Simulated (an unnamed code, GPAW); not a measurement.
# Cost against accuracy in the optics of CdBr2 (model structure), part 2 of 2

How far do the settings move the optical read-outs of CdBr2 (model structure)? The cell was made here by substitution or stacking, whether or not such a phase is known. The cell is first relaxed with the unnamed code.

GPAW 26.7.0; DFT, RPBE, plane-wave PAW (GPAW data sets), scalar-relativistic, RPA, optical limit.

So far. Step 3 (Ground state): There is a gap, 3.04 eV on this mesh (points off the mesh can give less), so no carriers' term is needed. Step 6 (Scissors of 1 eV): The static polarisability goes from 1.01 to 0.885 Å and the strongest peak goes from 10.0 to 11.0 eV.

## (7) Local-field cutoff, 20 eV (continued)

The Im polarisability per area has structure finer than the step of the table below, so its rows give means over 0.5 eV, whole bins alone (the curve runs from 0 to 17.8 eV). Peaks (eV: height): base run 12.02: 0.462, 13.95: 0.483, 16.75: 0.486; local-field cutoff, 20 eV 12.02: 0.447, 13.95: 0.479, 16.75: 0.486.

The runs together. Im polarisability per area against photon energy; means over each step:

| photon energy (eV) | base run (Å) | local-field cutoff, 20 eV (Å) |
| --- | --- | --- |
| 0.5 | 2.4e-4 | 2.4e-4 |
| 1.0 | 5.0e-4 | 4.9e-4 |
| 1.5 | 8.0e-4 | 7.9e-4 |
| 2.0 | 0.00119 | 0.00118 |
| 2.5 | 0.00180 | 0.00178 |
| 3.0 | 0.00340 | 0.00337 |
| 3.5 | 0.0166 | 0.0165 |
| 4.0 | 0.0318 | 0.0314 |
| 4.5 | 0.0452 | 0.0450 |
| 5.0 | 0.0740 | 0.0724 |
| 5.5 | 0.0846 | 0.0809 |
| 6.0 | 0.0532 | 0.0523 |
| 6.5 | 0.0490 | 0.0496 |
| 7.0 | 0.0534 | 0.0536 |
| 7.5 | 0.116 | 0.116 |
| 8.0 | 0.115 | 0.113 |
| 8.5 | 0.136 | 0.128 |
| 9.0 | 0.143 | 0.138 |
| 9.5 | 0.166 | 0.165 |
| 10.0 | 0.237 | 0.234 |
| 10.5 | 0.275 | 0.272 |
| 11.0 | 0.297 | 0.296 |
| 11.5 | 0.304 | 0.301 |
| 12.0 | 0.432 | 0.420 |
| 12.5 | 0.384 | 0.371 |
| 13.0 | 0.376 | 0.365 |
| 13.5 | 0.375 | 0.363 |
| 14.0 | 0.438 | 0.434 |
| 14.5 | 0.338 | 0.337 |
| 15.0 | 0.348 | 0.345 |
| 15.5 | 0.387 | 0.385 |
| 16.0 | 0.413 | 0.410 |
| 16.5 | 0.476 | 0.474 |
| 17.0 | 0.466 | 0.471 |
| 17.5 | 0.388 | 0.403 |

## (8) Broadening, 0.5 eV

Only the lines' width or shape changes, not the transitions.

Contents of df.py:

```python
from gpaw.response.df import DielectricFunction

df = DielectricFunction('full.gpw', frequencies={'type': 'nonlinear', 'domega0': 0.03, 'omega2': 8},
                        ecut=30,
                        eta=0.5,
                        nbands=63,
                        truncation='2D',
                        txt='df.txt')
for direction in ['x']:
    df.get_polarizability(xc='RPA', direction=direction, filename=f'df_{direction}.csv')
```

The run is started by

```sh
$ OMP_NUM_THREADS=1 python df.py
```

Log:

```text
Using integrator: PointIntegrator
NonLinearFrequencyDescriptor(from 0.000 to 34.330 eV, 413 points)
Nonperiodic BCs:  [False False  True]
Using integrator: PointIntegrator
NonLinearFrequencyDescriptor(from 0.000 to 34.330 eV, 413 points)
Nonperiodic BCs:  [False False  True]

Calculating chi0 body with:
    Ground state adapter containing:
    Number of spins: 1
    Number of kpoints: 256
    Number of irreducible kpoints: 45
    Number of completely occupied states: 13
    Number of partially occupied states: 13

    Linear response parametrization:
    q_c: [0.0, 0.0, 0.0]
[...]
Calculating chi0 optical extensions with:
    Ground state adapter containing:
    Number of spins: 1
    Number of kpoints: 256
    Number of irreducible kpoints: 45
    Number of completely occupied states: 13
    Number of partially occupied states: 13

    Linear response parametrization:
    Number of frequency points: 413
    Planewave cutoff: 30.0
    Number of bands: 63
    Number of planewaves: 121
    Broadening (eta): 0.5
Integrating chi0 head and wings.

Symmetries of q_c:
    Direct symmetries (Uq -> q): 8
    Indirect symmetries (TUq -> q): 8
In total 16 allowed symmetries.

45 groups of equivalent kpoints. 82.421875% reduction.

Integral kind: spectral function wings
```

Read-outs, printed or worked out from the files:

| Property | Result |
| --- | --- |
| static polarisability along x | 1.004 Å |
| strongest absorbance peak | 9.937 eV |
| peak absorbance | 5.474 % |

The absorbance of the free sheet has structure finer than the step of the table below, so its rows give means over 0.5 eV, whole bins alone (the curve runs from 0 to 17.8 eV). Peaks (eV: height): base run 4.61: 5.79, 5.87: 4.21, 7.44: 6.49, 8.33: 5.81, 10.03: 6.72, 11.79: 5.18, 15.15: 4.16; broadening, 0.5 eV 9.96: 5.47.

The runs together. Table of absorbance of the free sheet by photon energy; means over each step:

| photon energy (eV) | base run (%) | broadening, 0.5 eV (%) |
| --- | --- | --- |
| 0.5 | 0.00107 | 0.00519 |
| 1.0 | 0.00436 | 0.0211 |
| 1.5 | 0.0113 | 0.0541 |
| 2.0 | 0.0261 | 0.121 |
| 2.5 | 0.0695 | 0.274 |
| 3.0 | 0.541 | 0.653 |
| 3.5 | 1.28 | 1.24 |
| 4.0 | 2.03 | 2.05 |
| 4.5 | 4.70 | 3.07 |
| 5.0 | 3.56 | 3.23 |
| 5.5 | 3.12 | 3.11 |
| 6.0 | 3.13 | 3.05 |
| 6.5 | 2.43 | 3.12 |
| 7.0 | 4.19 | 3.87 |
| 7.5 | 5.48 | 4.54 |
| 8.0 | 4.98 | 4.74 |
| 8.5 | 5.23 | 4.92 |
| 9.0 | 5.40 | 5.07 |
| 9.5 | 5.57 | 5.29 |
| 10.0 | 6.45 | 5.43 |
| 10.5 | 5.04 | 5.00 |
| 11.0 | 4.27 | 4.58 |
| 11.5 | 4.77 | 4.56 |
| 12.0 | 4.69 | 4.47 |
| 12.5 | 4.39 | 4.20 |
| 13.0 | 3.51 | 3.86 |
| 13.5 | 3.67 | 3.71 |
| 14.0 | 3.54 | 3.62 |
| 14.5 | 3.30 | 3.55 |
| 15.0 | 3.86 | 3.62 |
| 15.5 | 3.53 | 3.52 |
| 16.0 | 3.04 | 3.32 |
| 16.5 | 3.18 | 3.30 |
| 17.0 | 3.15 | 3.37 |
| 17.5 | 3.41 | 3.51 |

The static polarisability goes from 1.01 to 1.00 Å and the strongest peak goes from 10.0 to 9.94 eV.

## (9) Result

Missteps, static runs and runs along another axis are left out of this table.

Results by setting:

| no. | run | static polarisability along x (Å) | strongest absorbance peak (eV) |
| --- | --- | --- | --- |
| 1 | dielectric function, RPA | 1.012 | 10.02 |
| 2 | scissors of 1 eV | 0.8848 | 11.02 |
| 3 | broadening, 0.5 eV | 1.004 | 9.937 |

## (10) Outcome

| Property | Result |
| --- | --- |
| static polarisability along x | 1.01 Å |
| strongest absorbance peak | 10.0 eV |
| peak absorbance | 6.72 % |

**Reading.** The static polarisability moves most in “scissors of 1 eV” (-13 %). It changes by under 1 % in “broadening, 0.5 eV”. In the base run the highest peak of the absorbance is 6.7 % of normally incident light, at 10.02 eV (E ∥ x, up to 18 eV). Across the runs of step 9 the static polarisability along x runs from 0.885 Å (scissors of 1 eV) to 1.01 Å (dielectric function, RPA). Excitons and phonon-assisted transitions are missing; RPBE gaps are as a rule too small, which pulls the onset down and the polarisability up. The sum runs over mesh points, so small or evenly spaced maxima can still be ripples of the mesh. The curves end at 18 eV, about where the summed bands run out. GPAW gives the polarisability directly, with the Coulomb interaction cut off across the sheet. In this version of GPAW the matrix elements of the optical limit are incomplete, which can lower ε − 1 by up to a tenth where first-row anions or d states rule, and shift it by more in d metals.

[Machine, clock and banner lines and Python warnings are left out of the logs.]

[Logs are printed without paths, hosts, clocks, repeated set-up lines and the standing remarks that a program may print on its own settings, such as how far it seeks lower states.]

[Hosts, paths, dates, database ids (printed as entryN), source tags and the programs' standing remarks are cut or masked in the printed files.]
